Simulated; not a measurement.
## WS2 (P3m1): how G0W0 depends on its starting point

Aim: G0W0 for WS2 (P3m1) on several starting functionals, at one mesh, band count and screening cutoff.

Method: G0W0 on several functionals, plane waves, PAW.

In doubt: masses and optical values from hybrid runs of this build are listed as unsure (step 4), which bears on the screening that GW takes from such a start.

## (1) Starting point

It takes space group P3m1 (No. 156, trigonal). Conventional cell: a = 3.183 Å, b = 3.183 Å, c = 28.532 Å, α = 90.00°, β = 90.00°, γ = 120.00°. W has 6 S at 2.41 Å nearest. Nearest to W lie 6 S at 2.41 Å. S has 3 W at 2.41 Å nearest. Nearest to S lie 3 W at 2.41 Å. Nearest to S lie 3 W at 2.41 Å. Farther neighbours and most contacts between anions are not listed.

Structure file:

```cif
data_structure
_symmetry_space_group_name_H-M 'P3m1'
_symmetry_Int_Tables_number 156
_cell_length_a 3.1830
_cell_length_b 3.1830
_cell_length_c 28.5322
_cell_angle_alpha 90.000
_cell_angle_beta 90.000
_cell_angle_gamma 120.000
_cell_volume 250.34
loop_
_atom_site_label
_atom_site_type_symbol
_atom_site_symmetry_multiplicity
_atom_site_Wyckoff_symbol
_atom_site_fract_x
_atom_site_fract_y
_atom_site_fract_z
_atom_site_occupancy
W1 W 1 a 0.00000 0.00000 0.65929 1
W2 W 1 c 0.66667 0.33333 0.88553 1
W3 W 1 c 0.66667 0.33333 0.43436 1
S1 S 1 a 0.00000 0.00000 0.94019 1
S2 S 1 a 0.00000 0.00000 0.48903 1
S3 S 1 c 0.66667 0.33333 0.71395 1
S4 S 1 a 0.00000 0.00000 0.83085 1
S5 S 1 a 0.00000 0.00000 0.37971 1
S6 S 1 c 0.66667 0.33333 0.60463 1
```

The cell and positions are those that the Materials Project relaxed with its own functionals (PBE, PBE+U or r2SCAN), kept fixed. This is not the form that WS2 usually takes at ambient conditions. Spin-orbit coupling is left out unless a step names it.

## (2) G0W0 on LDA

G0W0 replaces the xc potential by the self-energy, built once from these orbitals. Only a window of levels is corrected, while the sums run over the empty bands that the input names. This step takes PAW set soft_1 files.

This step: G0W0 on LDA, plane waves, PAW; PAW set soft_1.

input.yaml

```yaml
crystal:
  lattice:
    - [3.1829541699, 0.0, 0.0]
    - [-1.591477085, 2.7565191702, 0.0]
    - [0.0, 0.0, 28.53221786]
  atoms:
    - { symbol: W, position: [0.66666667, 0.33333333, 0.65928643] }
    - { symbol: W, position: [0.33333333, 0.66666667, 0.88553378] }
    - { symbol: W, position: [0.33333333, 0.66666667, 0.43436168] }
    - { symbol: S, position: [0.66666667, 0.33333333, 0.94018573] }
    - { symbol: S, position: [0.66666667, 0.33333333, 0.48903042] }
    - { symbol: S, position: [0.33333333, 0.66666667, 0.71395221] }
    - { symbol: S, position: [0.66666667, 0.33333333, 0.83084828] }
    - { symbol: S, position: [0.66666667, 0.33333333, 0.37971025] }
    - { symbol: S, position: [0.33333333, 0.66666667, 0.60462521] }
kpoints:
  mp_grid: { grid: [6, 6, 1] }
hamiltonian:
  xc: lda
  pseudopotentials: { kind: paw, paw: { folder: soft_1 }, xc_functional: pbe }
scf:
  occupations: { method: fixed }
gw:
  n_empty_bands: 568
  ecut_chi: 100
  qp_bands: [v3, c3]
  qp_kpoints: band_edges
  screening: { model: contour_deformation }
```

Launch:

```console
dft run input.yaml --threads 2 --pin off --max-ram 92160MiB --backend cuda --events-out ev --progress --plain --runs-dir out --devices 1 --max-vram 13GiB
```

Numbers of over 12 decimals in the logs are rounded to 6 here.

What it wrote:

```text
GPUs: using 1 of 1 available (devices: 1).
Engine: dft, x86_64-unknown-linux-gnu
Pseudopotentials: kind: paw
Pseudopotential: W, paw, valence charge 14, recommended cutoff 420 eV (normal), soft_1/W.paw
Pseudopotential: S, paw, valence charge 6, recommended cutoff 420 eV (normal), soft_1/S.paw
Functional definition: SPW92
  exchange = slater_x
  correlation = pw_c
device memory: the entry about to start is reckoned to put 2.8 GiB on a device that reports 46.6 GiB free (of which the cap on the GPU budget leaves the run 13.0 GiB)
GPU FFT provider: cuFFT
GPU libraries: cuBLAS 13.8.2, cuFFT 12.4.0, cuSOLVER 12.3.4
Crystal: 9 atoms, lattice volume = 250.338 Å³
Basis set: ecut = 420 eV, 4931 PW (Γ)
Bands: 48, of which v1, the nominal top of the filled ones, is band 39 counted from 1 (38 counted from 0)
Symmetry: 6 space group operations
Space group: P3m1 (ITA 156), of the structure as read, at distance tolerance 6.3e-5 Å
k-points: 7 of 36 (time reversal used)
Non-local potential: W, projectors of the file, l = 0: 3, l = 1: 2, l = 2: 2, l = 3: 1
Non-local potential: S, projectors of the file, l = 0: 2, l = 1: 2, l = 2: 1
PAW form: soft (Blöchl's): semilocal exchange-correlation on the pseudo side does not see the compensation charge
PAW frozen core: W, regenerated for the run's functional, and the local potential with it (the file was generated under x = pbe(κ = 0.804, μ = 0.219515), c = pbe(β = 0.066725))
PAW frozen core: S, regenerated for the run's functional, and the local potential with it (the file was generated under x = pbe(κ = 0.804, μ = 0.219515), c = pbe(β = 0.066725))
PAW one-centre angular grid: W, 590 points (default); XC on 64 Gauss nodes
PAW one-centre angular grid: S, 110 points (default); XC on 64 Gauss nodes
Initial density: superposition of atomic densities (neutral atoms: chi_scale 0, normalization atom)
Initial wavefunctions: pseudopotential atomic-orbital guess
GPU buffer pool allocated for 110592 grid points (all kernels)
GPU transforms: local potential and band sums: pruned to the plane-wave sphere, on 24×24×192
Functional: x = slater, c = lda
SCF iter   1: F=—  HF=-35618.619129 eV  |F-HF|=—  |Δ(HF+E_count)|=         —  Δρ=3.58e-2  dr2=3.67e0  ethr=3.10e-3  ⟨swp⟩=5.0  Hψ=1442  notcnv=0  defer=24
preconditioner: auto → Resta (q_TF=auto, 2.246 Å⁻¹)  ε∞=5.0  [insulator: Δε(μ)=1.199 eV  Ē_g=8.598 eV  n_scr=20 (ndim 8)  ℏωp=17.2 eV  f_vac=0.326  ε∞_Penn≈5.0  vacuum switching on, ρ_ref=5.4e-3 e/Å³]
SCF iter   2: F=—  HF=-35617.595126 eV  |F-HF|=—  |Δ(HF+E_count)|=    1.02e0  Δρ=1.61e-2  dr2=1.02e0  ethr=3.10e-3  ⟨swp⟩=2.4  Hψ=573  notcnv=0  defer=30
SCF iter   3: F=—  HF=-35617.362143 eV  |F-HF|=—  |Δ(HF+E_count)|=   2.33e-1  Δρ=7.95e-3  dr2=2.40e-1  ethr=1.31e-3  ⟨swp⟩=2.7  Hψ=495  notcnv=0  defer=40
SCF iter   4: F=—  HF=-35617.313625 eV  |F-HF|=—  |Δ(HF+E_count)|=   4.85e-2  Δρ=1.99e-3  dr2=1.26e-2  ethr=3.07e-4  ⟨swp⟩=2.7  Hψ=569  notcnv=0  defer=42
SCF iter   5: F=—  HF=-35617.312083 eV  |F-HF|=—  |Δ(HF+E_count)|=   1.54e-3  Δρ=3.82e-4  dr2=6.70e-4  ethr=1.62e-5  ⟨swp⟩=2.4  Hψ=585  notcnv=0  defer=48
SCF iter   6: F=—  HF=-35617.312243 eV  |F-HF|=—  |Δ(HF+E_count)|=   1.60e-4  Δρ=1.41e-4  dr2=1.60e-4  ethr=8.58e-7  ⟨swp⟩=2.3  Hψ=527  notcnv=0  defer=46
SCF iter   7: F=—  HF=-35617.312246 eV  |F-HF|=—  |Δ(HF+E_count)|=   2.56e-6  Δρ=9.77e-5  dr2=9.21e-5  ethr=2.05e-7  ⟨swp⟩=2.0  Hψ=482  notcnv=0  defer=42
SCF iter   8: F=—  HF=-35617.312237 eV  |F-HF|=—  |Δ(HF+E_count)|=   9.03e-6  Δρ=2.40e-5  dr2=4.06e-6  ethr=1.18e-7  ⟨swp⟩=2.1  Hψ=464  notcnv=0  defer=37
SCF iter   9: F=—  HF=-35617.312238 eV  |F-HF|=—  |Δ(HF+E_count)|=   8.99e-7  Δρ=1.22e-5  dr2=1.51e-6  ethr=5.21e-9  ⟨swp⟩=2.3  Hψ=518  notcnv=0  defer=37
SCF iter  10: F=—  HF=-35617.312238 eV  |F-HF|=—  |Δ(HF+E_count)|=   4.34e-8  Δρ=5.61e-6  dr2=2.72e-7  ethr=1.94e-9  ⟨swp⟩=2.0  Hψ=448  notcnv=0  defer=37
SCF iter  11: F=-35617.312238 eV  HF=-35617.312238 eV  |F-HF|=2.25e-8  |Δ(HF+E_count)|=   6.33e-9  Δρ=1.82e-6  dr2=3.53e-8  ethr=1.28e-10  ⟨swp⟩=13.1  Hψ=1149  notcnv=0
SCF 1 converged in 11 iterations: F = -35617.312238 eV  dr2 = 3.53e-8
  greatest PAW one-centre occupation: 0.999 electrons in one spin orbital (limit 2), on the W atom at site 2 (counted from 0), in its partial waves of l = 0
device memory: the entry about to start is reckoned to put 3.5 GiB on a device that reports 46.7 GiB free (of which the cap on the GPU budget leaves the run 13.0 GiB)
NSCF: frozen V_eff on 7 k-points
the band table was solved once the SCF had ended and its energy, with any forces and stress, was formed, with the checks that follow a solve (1498 applications of the Hamiltonian). They found nothing against the state; the energy, forces and stress were not computed again (output.eigenvalues in the input reference)
device memory: the entry about to start is reckoned to put 5.8 GiB on a device that reports 48.9 GiB free (of which the cap on the GPU budget leaves the run 13.0 GiB)
NSCF: frozen V_eff on 7 k-points
G₀W₀ screening: q 1/7
[... further progress lines ...]
SCF converged after 11 iterations
Free energy (F): -35617.312238 eV
Harris-Foulkes:  -35617.312238 eV  (|F-HF|=2.25e-8)
Internal energy: -35617.312238 eV  (E = F + TS)
E sigma→0 (E₀):  -35617.312238 eV
Fermi energy:    5.152865 eV
--- Per-component energies (eV) ---
  E_band       = -1052.834898
  E_kinetic    = 1904.059698
  E_local      = -41430.575432  (includes V_loc(G=0)·N_el)
  E_nonlocal   = 155.333128
  E_hartree    = 20037.165180
  E_xc         = -1327.305960
  E_vxc        = -1192.964020  (∫ρ·V_xc dr)
  E_paw        = -28434.483790  (= ΣΔE_a)
  E_vpaw       = -562.995833  (= ΣTr[D̂ρ^β])
  E_aug_tail   = 0.000459  (compensation charges beyond the density's cutoff)
  E_ewald      = 13476.725544
  E_core_change = 1.768934  (= ΣΔE_core)
  E_smearing   = -0.000000  (= −TS)
  E_closure    = 0.000000  (closes the sum)
  Σ components = -35617.312238   (vs F -35617.312238, Δ=0.00e0)
--- Band table (eV; the first three rows and the last of 7) ---
  k-point 0: bands = [... 35 lower, 3.2559, 4.4240, 4.8408, 5.1529, 7.5745, 7.5745, 7.5793, 7.5793, ... 5 higher]
  k-point 1: bands = [... 35 lower, 3.6388, 4.2475, 4.4140, 4.5066, 6.9254, 7.1015, 7.3159, 7.3922, ... 5 higher]
  k-point 2: bands = [... 35 lower, 3.1098, 3.4380, 3.5179, 3.5728, 7.0662, 7.2106, 7.2465, 7.2790, ... 5 higher]
  k-point 6: bands = [... 35 lower, 2.4348, 4.6272, 4.6756, 4.7209, 6.4557, 6.4575, 6.4589, 7.6745, ... 5 higher]
--- G₀W₀: contour deformation, 7 samples at zero and on the imaginary axis and 1 off it, 36 q-points, 568 empty bands' worth ---
  eigenvalues of the whole cell's RPA ε∞ on this k-mesh (on a slab, of 1 + 4πα/V) = 2.1464, 9.8739, 9.8739; static W/v taken at q = 0 is 0.207301
  gw.qp_kpoints: band_edges: 5 of 7 stored k-points solved, in 1 pass; an edge of the gap read off the rows below is read off those points alone
    valence top: of the k-points left out ik 3 came nearest to being solved in a further pass, in band 39 (counted from 1, as in the quasiparticle table): it holds the edge there only if its correction is more favourable than any solved in that band by at least 1.276 eV; those differ by 0.075 eV
    conduction bottom: of the k-points left out ik 2 came nearest to being solved in a further pass, in band 40 (counted from 1, as in the quasiparticle table): it holds the edge there only if its correction is more favourable than any solved in that band by at least 0.591 eV; those differ by 0.112 eV
    ik  band        ε_KS         Σx   Σc(E_QP)       V_xc       Z   E_QP_lin       E_QP  E_QP is
     0    37      4.4240   -18.0241     0.8848   -17.1598  0.7419     4.4444     4.4444  root
     0    38      4.8408   -18.6572     0.7700   -17.9158  0.7439     4.8694     4.8694  root
     0    39      5.1529   -19.1715     0.5968   -18.6547  0.7462     5.2327     5.2328  root
     0    40      7.5745   -13.6544    -4.2413   -18.5541  0.7475     8.2431     8.2329  root
     0    41      7.5745   -13.6544    -4.2413   -18.5541  0.7475     8.2431     8.2329  root
     0    42      7.5793   -13.6334    -4.2282   -18.5353  0.7435     8.2643     8.2529  root
     1    37      4.2475   -18.7737     1.0377   -17.7716  0.7397     4.2831     4.2832  root
     1    38      4.4140   -19.0440     0.9976   -18.0764  0.7402     4.4439     4.4440  root
     1    39      4.5066   -19.1507     0.9188   -18.2909  0.7430     4.5655     4.5656  root
     1    40      6.9254   -12.9292    -3.9193   -17.4035  0.7494     7.4870     7.4804  root
     1    41      7.1015   -13.0875    -3.9769   -17.6426  0.7450     7.6876     7.6797  root
     1    42      7.3159   -13.4167    -4.1086   -18.1384  0.7431     7.9386     7.9288  root
     4    37      3.8280   -19.4842     1.2468   -18.3007  0.7366     3.8912     3.8913  root
     4    38      3.8367   -19.4954     1.2298   -18.3176  0.7337     3.8886     3.8887  root
     4    39      3.8374   -19.4959     1.2293   -18.3281  0.7350     3.8990     3.8990  root
     4    40      6.4704   -12.8334    -3.7705   -17.1639  0.7557     7.0363     7.0304  root
     4    41      6.7108   -13.2011    -3.8760   -17.6733  0.7496     7.3148     7.3070  root
     4    42      6.9527   -13.7312    -4.0413   -18.3933  0.7453     7.5829     7.5735  root
     5    37      4.0342   -18.7847     1.0757   -17.7440  0.7431     4.0692     4.0692  root
     5    38      4.0787   -18.9217     1.0492   -17.9056  0.7409     4.1118     4.1118  root
     5    39      4.1133   -19.0313     1.0364   -18.0459  0.7430     4.1643     4.1643  root
     5    40      7.0691   -14.5341    -4.0753   -19.2313  0.7437     7.7000     7.6909  root
     5    41      7.2152   -14.9587    -4.1261   -19.7270  0.7374     7.8684     7.8573  root
     5    42      7.3525   -15.5471    -4.2206   -20.4208  0.7341     8.0179     8.0057  root
     6    37      4.6272   -18.7934     0.5388   -18.3678  0.7476     4.7403     4.7405  root
     6    38      4.6756   -18.9261     0.5131   -18.5227  0.7453     4.7851     4.7853  root
     6    39      4.7209   -19.0621     0.5030   -18.6847  0.7472     4.8463     4.8465  root
     6    40      6.4557   -15.6695    -3.8277   -20.1646  0.7488     7.1319     7.1230  root
     6    41      6.4575   -15.6689    -3.8133   -20.1652  0.7448     7.1506     7.1405  root
     6    42      6.4589   -15.6691    -3.8132   -20.1661  0.7447     7.1528     7.1426  root
```

The job ended after 31 s (1 × NVIDIA H100 80GB HBM3 (shared by 6 runs) with 2 threads of AMD EPYC 7R13 (Zen 3), shared host; peak memory 1.9 GiB; 47 s of CPU time).

In the SCF lines HF is the Harris–Foulkes energy and dr2 the Hartree energy of the density residual, in eV; the loop may stop once dr2 is under the threshold and the program's other checks hold. Hψ counts applications of the Hamiltonian.

Numbers from this step:

```yaml
bands_summed: 607
rpa_eps_infinity_on_this_mesh_eigenvalues: 2.146, 9.874, 9.874
plane_waves_in_the_screening_matrix: 593
q_points_in_the_mesh: 36
g0w0_gap_on_the_mesh: 1.798 eV
k_of_the_valence_top: 0, 0, 0
k_of_the_conduction_bottom: 0.1667, 0.1667, 0
starting_gap_on_the_mesh: 1.303 eV
z_at_the_valence_top: 0.7462
z_at_the_conduction_bottom: 0.7557
least_direct_g0w0_gap_on_the_computed_points: 2.277 eV
```

The gap on the mesh goes from 1.30 eV to 1.80 eV, a correction of +0.49 eV. Between the two edge states, bare exchange in place of the xc potential would open the gap by 4.85 eV, and correlation takes back 4.37 eV.

## (3) G0W0 on r2SCAN

The same correction from a different start measures what one shot leaves open.

This step: G0W0 on r2SCAN, plane waves, PAW; PAW set soft_1.

Changes to input.yaml since step 2:

```diff
@@ -18,4 +18,4 @@
 hamiltonian:
-  xc: lda
-  pseudopotentials: { kind: paw, paw: { folder: soft_1 }, xc_functional: pbe }
+  xc: r2scan
+  pseudopotentials: { kind: paw, paw: { folder: soft_1 } }
 scf:
```

What it wrote:

```text
GPUs: using 1 of 1 available (devices: 1).
[...]
GPU FFT provider: cuFFT
GPU libraries: cuBLAS 13.8.2, cuFFT 12.4.0, cuSOLVER 12.3.4
Crystal: 9 atoms, lattice volume = 250.338 Å³
Basis set: ecut = 500 eV, 6327 PW (Γ), exchange–correlation on 96×96×864 points (64 copies of the dense FFT grid, shifted against one another)
Bands: 48, of which v1, the nominal top of the filled ones, is band 39 counted from 1 (38 counted from 0)
Symmetry: 6 space group operations
[...]
k-points: 7 of 36 (time reversal used)
[...]
GPU buffer pool allocated for 124416 grid points (all kernels)
[...]
SCF iter   1: F=—  HF=-36638.054336 eV  |F-HF|=—  |Δ(HF+E_count)|=         —  Δρ=3.66e-2  dr2=3.47e0  dr2_τ=2.72e-1  ethr=3.10e-3  ⟨swp⟩=5.0  Hψ=1452  notcnv=0  defer=20
[...]
SCF iter  11: F=-36637.774920 eV  HF=-36637.774920 eV  |F-HF|=6.66e-9  |Δ(HF+E_count)|=   5.07e-8  Δρ=1.84e-6  dr2=2.69e-8  dr2_τ=4.20e-10  ethr=1.28e-10  ⟨swp⟩=13.3  Hψ=1308  notcnv=0
SCF 1 converged in 11 iterations: F = -36637.774920 eV  dr2 = 2.69e-8
[...]
NSCF: frozen V_eff on 7 k-points
[...]
G₀W₀ screening: q 1/7
[... further progress lines ...]
SCF converged after 11 iterations
Free energy (F): -36637.774920 eV
[...]
Internal energy: -36637.774920 eV  (E = F + TS)
E sigma→0 (E₀):  -36637.774920 eV
Fermi energy:    5.262604 eV
[...]
--- Band table (eV; the first three rows and the last of 7) ---
  k-point 0: bands = [... 35 lower, 3.1985, 4.5511, 4.9474, 5.2626, 7.8615, 7.8615, 7.8673, 7.8673, ... 5 higher]
  k-point 1: bands = [... 35 lower, 3.5798, 4.3405, 4.4982, 4.5965, 7.2285, 7.3993, 7.6141, 7.6354, ... 5 higher]
  k-point 2: bands = [... 35 lower, 3.0295, 3.5003, 3.5737, 3.6272, 7.3730, 7.4765, 7.5126, 7.5451, ... 5 higher]
  k-point 6: bands = [... 35 lower, 2.3236, 4.7252, 4.7710, 4.8129, 6.6918, 6.6939, 6.6953, 8.0527, ... 5 higher]
[...]
0    37      4.5511   -18.2964     0.9466   -17.2602  0.7504     4.4615     4.4617  root
     0    38      4.9474   -18.8469     0.8328   -17.9463  0.7522     4.8795     4.8796  root
     0    39      5.2626   -19.3369     0.6787   -18.6349  0.7545     5.2392     5.2392  root
     0    40      7.8615   -13.7212    -4.1550   -18.3850  0.7564     8.3756     8.3703  root
     0    41      7.8615   -13.7212    -4.1550   -18.3850  0.7564     8.3756     8.3703  root
     0    42      7.8673   -13.7033    -4.1377   -18.3676  0.7527     8.3999     8.3938  root
     1    37      4.3405   -18.9588     1.0966   -17.8001  0.7481     4.2785     4.2785  root
     1    38      4.4982   -19.1772     1.0509   -18.0661  0.7486     4.4378     4.4379  root
[...]
6    39      4.8129   -19.1550     0.5634   -18.5845  0.7557     4.8057     4.8057  root
     6    40      6.6918   -15.9105    -3.6823   -20.0679  0.7559     7.1707     7.1668  root
     6    41      6.6939   -15.9109    -3.6636   -20.0683  0.7522     7.1922     7.1877  root
     6    42      6.6953   -15.9110    -3.6635   -20.0691  0.7521     7.1944     7.1899  root
```

Wall time 49 s (1 × NVIDIA H100 80GB HBM3 (shared by 6 runs) with 2 threads); peak memory 2.4 GiB; 69 s of CPU time.

Numbers from this step:

```yaml
bands_summed: 607
rpa_eps_infinity_on_this_mesh_eigenvalues: 2.077, 8.915, 8.915
plane_waves_in_the_screening_matrix: 593
q_points_in_the_mesh: 36
g0w0_gap_on_the_mesh: 1.920 eV
k_of_the_valence_top: 0, 0, 0
k_of_the_conduction_bottom: 0.1667, 0.1667, 0
starting_gap_on_the_mesh: 1.429 eV
z_at_the_valence_top: 0.7545
z_at_the_conduction_bottom: 0.7628
least_direct_g0w0_gap_on_the_computed_points: 2.361 eV
```

Against the run with 6×6×1 mesh, 568 empty bands, screening to 100 eV, PAW set soft_1 files on LDA, the gap moves by +0.12 eV, while the start moved by +0.13 eV.

## (4) G0W0 on HSE06

This step: G0W0 on HSE06, plane waves, PAW; PAW set soft_1.

Changes to input.yaml since step 3:

```diff
@@ -18,3 +18,3 @@
 hamiltonian:
-  xc: r2scan
+  xc: hse06
   pseudopotentials: { kind: paw, paw: { folder: soft_1 } }
```

What it wrote:

```text
GPUs: using 1 of 1 available (devices: 1).
[...]
davidson cushion auto → on  (no smearing: the cushion is to keep the highest requested band from converging to the state above it; pin scf.eigensolver.cushion to override)
[...]
GPU FFT provider: cuFFT
GPU libraries: cuBLAS 13.8.2, cuFFT 12.4.0, cuSOLVER 12.3.4
Crystal: 9 atoms, lattice volume = 250.338 Å³
Basis set: ecut = 420 eV, 4931 PW (Γ)
[...]
1    37      4.0571   -18.8013     1.0479   -17.8186  0.7676     4.1223     4.1224  root
     1    38      4.2208   -19.0250     1.0058   -18.0824  0.7679     4.2840     4.2841  root
[...]
6    39      4.6268   -18.9052     0.5158   -18.4418  0.7746     4.6792     4.6792  root
     6    40      6.8653   -15.5463    -3.5894   -19.4183  0.7749     7.1490     7.1480  root
     6    41      6.8674   -15.5456    -3.5667   -19.4182  0.7717     7.1746     7.1733  root
     6    42      6.8686   -15.5457    -3.5663   -19.4188  0.7716     7.1767     7.1754  root
[key lines of the parts left out:]
Free energy (F): -36583.461049 eV
Fermi energy:    5.045227 eV
```

Run time: 1.9 min. Hardware: 1 × NVIDIA H100 80GB HBM3 (shared by 6 runs) with 2 threads; peak memory 2.4 GiB; 2.4 min of CPU time.

This step gave:

| Quantity | Value |
| --- | --- |
| bands summed | 607 |
| RPA ε∞ on this mesh (eigenvalues) | 2.033, 7.722, 7.722 |
| plane waves in the screening matrix | 593 |
| G0W0 gap on the mesh | 2.047 eV |
| k of the valence top | 0, 0, 0 |
| k of the conduction bottom | 0.3333, 0.3333, 0 |
| starting gap on the mesh | 1.820 eV |
| least direct G0W0 gap on the computed points | 2.469 eV |

Against the run with 6×6×1 mesh, 568 empty bands, screening to 100 eV, PAW set soft_1 files on r2SCAN, the gap moves by +0.13 eV, while the start moved by +0.39 eV.

(Part 1 of 2 ends here.)

[Paths, hosts, dates, memory and timing lines, banners, echoed tables and standing remarks are left out of the program output.]

[Logs are printed without paths, hosts, clocks, repeated set-up lines and the standing remarks that a program may print on its own settings, such as how far it seeks lower states.]

[Runs of the session that timed out or met a known fault of the program may be left out.]

[Cells called generated may have been cut or substituted from an entry of the Crystallography Open Database or the Materials Project.]

[Hosts, paths, dates, database ids (printed as entryN), source tags and the programs' standing remarks are cut or masked in the printed files.]
